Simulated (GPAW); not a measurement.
# Bands by layer and vacuum level of monolayer GaS, part 4 of 4

Aim: the bands that angle-resolved photoemission would see on monolayer GaS, and the vacuum level.

GPAW 26.7.0; DFT, PBE, PAW datasets of GPAW, plane waves, scalar-relativistic.

So far, gap on the k-mesh (eV): step 2 (the crystal that the slab is cut from) 1.57.

### 4. Bands by layer (continued)

From the valence-band maximum. Table of planar mean, electrostatic potential by z:

z (Å), planar mean, electrostatic potential (eV) and a bar from the least value:
```
      0.0        6.3 ##############################
      0.5        6.3 ##############################
      1.0        6.3 ##############################
      1.5        6.3 ##############################
      2.0        6.3 ##############################
      2.5        6.3 ##############################
      3.0        6.3 ##############################
      3.5        6.3 ##############################
      4.0        6.3 ##############################
      4.5        6.3 ##############################
      5.0        6.3 ##############################
      5.5        6.2 ##############################
      6.0        5.9 #############################
      6.5        4.4 ###########################
      7.0       -2.0 ##################
      7.5      -13.8 
      8.0       -7.7 #########
      8.5       -9.5 ######
      9.0       -4.2 ##############
      9.5        1.9 #######################
     10.0        2.6 ########################
     10.5       -1.8 ##################
     11.0       -9.1 #######
     11.5       -7.6 #########
     12.0      -12.8 ##
     12.5       -5.9 ############
     13.0        3.3 ##########################
     13.5        5.6 #############################
     14.0        6.1 ##############################
     14.5        6.2 ##############################
     15.0        6.3 ##############################
     15.5        6.3 ##############################
     16.0        6.3 ##############################
     16.5        6.3 ##############################
     17.0        6.3 ##############################
     17.5        6.3 ##############################
     18.0        6.3 ##############################
     18.5        6.3 ##############################
     19.0        6.3 ##############################
     19.5        6.3 ##############################
```

The DOS has structure finer than the step of the table below, so its rows give means over 0.5 eV, whole bins alone (the curve runs from -14.5 to 5.94 eV). Peaks (eV: height): -11.86: 5.18, -5.76: 4.16, -3.26: 4.37, -2.16: 5.38, 3.64: 3.84, 4.94: 5.4, 5.84: 6.22.

DOS against E, zero at the valence-band maximum; means over each step:

E (eV), DOS (states/eV/cell) and a bar:
```
    -14.0       0.00 
    -13.5       0.03 
    -13.0       1.17 #######
    -12.5       2.01 ############
    -12.0       3.77 #######################
    -11.5       1.02 ######
    -11.0       0.00 
    -10.5       0.00 
    -10.0       0.00 
     -9.5       0.00 
     -9.0       0.00 
     -8.5       0.00 
     -8.0       0.00 
     -7.5       0.00 
     -7.0       0.03 
     -6.5       1.71 ##########
     -6.0       1.96 ############
     -5.5       2.13 #############
     -5.0       0.64 ####
     -4.5       0.48 ###
     -4.0       0.62 ####
     -3.5       2.06 #############
     -3.0       2.89 ##################
     -2.5       2.74 #################
     -2.0       4.89 ##############################
     -1.5       3.07 ###################
     -1.0       2.39 ###############
     -0.5       1.10 #######
      0.0       1.29 ########
      0.5       0.00 
      1.0       0.00 
      1.5       0.00 
      2.0       0.01 
      2.5       0.95 ######
      3.0       3.07 ###################
      3.5       3.18 ####################
      4.0       0.75 #####
      4.5       0.59 ####
      5.0       3.90 ########################
      5.5       4.40 ###########################
```

Electrostatic potential energy averaged over the atom's compensation charge by atom:

```
atom  electrostatic potential energy averaged over the atom's compensation charge (eV)
  S1                                                                              -189
 Ga2                                                                               -73
 Ga3                                                                               -73
  S4                                                                              -189
```

States with weight above 0.08 nearest the zero at K of the zone, within the window kept, -6.7 to 5.6 eV (levels that the program groups as degenerate share a row):

```
E (eV)  weight, total  weight, top  weight, middle
 -6.46           1.00         0.33            0.34
 -5.57           1.00         0.44            0.12
 -4.01           1.00         0.42            0.16
 -3.65           1.00         0.46            0.08
 -2.14           1.00         0.38            0.24
 -1.52           1.00         0.44            0.12
 -1.33           1.00         0.21            0.57
  2.76           1.00         0.21            0.58
  3.72           1.00         0.33            0.35
  4.93           1.00         0.20            0.59
```

States with weight above 0.08 nearest the zero at Γ of the zone, within the window kept, -6.7 to 5.6 eV (levels that the program groups as degenerate share a row):

```
E (eV)  weight, total  weight, top  weight, middle
 -5.88           1.00         0.20            0.59
 -3.25           1.00         0.40            0.20
 -0.91           2.00         0.95            0.10
 -0.81           2.00         0.96            0.07
 -0.11           1.00         0.36            0.27
  2.33           1.00         0.42            0.15
  3.44           1.00         0.44            0.12
  5.26           2.00         0.61            0.78
```

States with weight above 0.08 nearest the zero at M of the zone, within the window kept, -6.7 to 5.6 eV (levels that the program groups as degenerate share a row):

```
E (eV)  weight, total  weight, top  weight, middle
 -5.82           1.00         0.44            0.11
 -2.96           1.00         0.31            0.39
 -2.12           1.00         0.45            0.10
 -1.93           1.00         0.47            0.06
 -1.78           1.00         0.43            0.14
 -1.17           1.00         0.27            0.46
  2.48           1.00         0.30            0.39
  2.65           1.00         0.39            0.22
  4.63           1.00         0.36            0.28
  4.82           1.00         0.36            0.28
```

The largest force component on a free atom is 0.011 eV/Å, so the atoms are at rest for these settings too.

### 5. Summary of results

| Property | Result |
| --- | --- |
| ionisation potential | 6.27 eV |
| electron affinity (Kohn–Sham) | 3.94 eV |

The valence top of monolayer GaS lies 6.27 eV below the vacuum and the lowest empty level 3.94 eV. The gap on the path is indirect, from a point between K and Γ to Γ. The scalar-relativistic gap is 0.76 eV wider than in the crystal as given, the usual direction, since the bands that disperse along the stacking narrow in few sheets; relaxation of the sheet may add to it. The affinity uses the Kohn–Sham gap, which is too small, so the true affinity is lower and the true ionisation potential usually higher.

Run times and hardware (GPAW, PBE, GaS, cutoff 420 eV), all on 4 MPI ranks of Arm Neoverse V1, shared host:

| run | atoms | k-mesh | dense mesh | wall time |
| --- | --- | --- | --- | --- |
| SCF and bands | 8 | 12×12×2 | 12×12×2 | 2.2 min |
| relaxation | 4 | 6×6×1 | – | 90 s |
| SCF and bands | 4 | 12×12×1 | – | 71 s |

[Logs are printed without paths, hosts, clocks, repeated set-up lines and the standing remarks that a program may print on its own settings, such as how far it seeks lower states.]

[Hosts, paths, dates, database ids (printed as entryN), source tags and the programs' standing remarks are cut or masked in the printed files.]

[Maps of the electrostatic potential energy from the unnamed code leave out the sawtooth potential of an applied field or a dipole correction, so their vacuum need not be flat; work functions include it.]
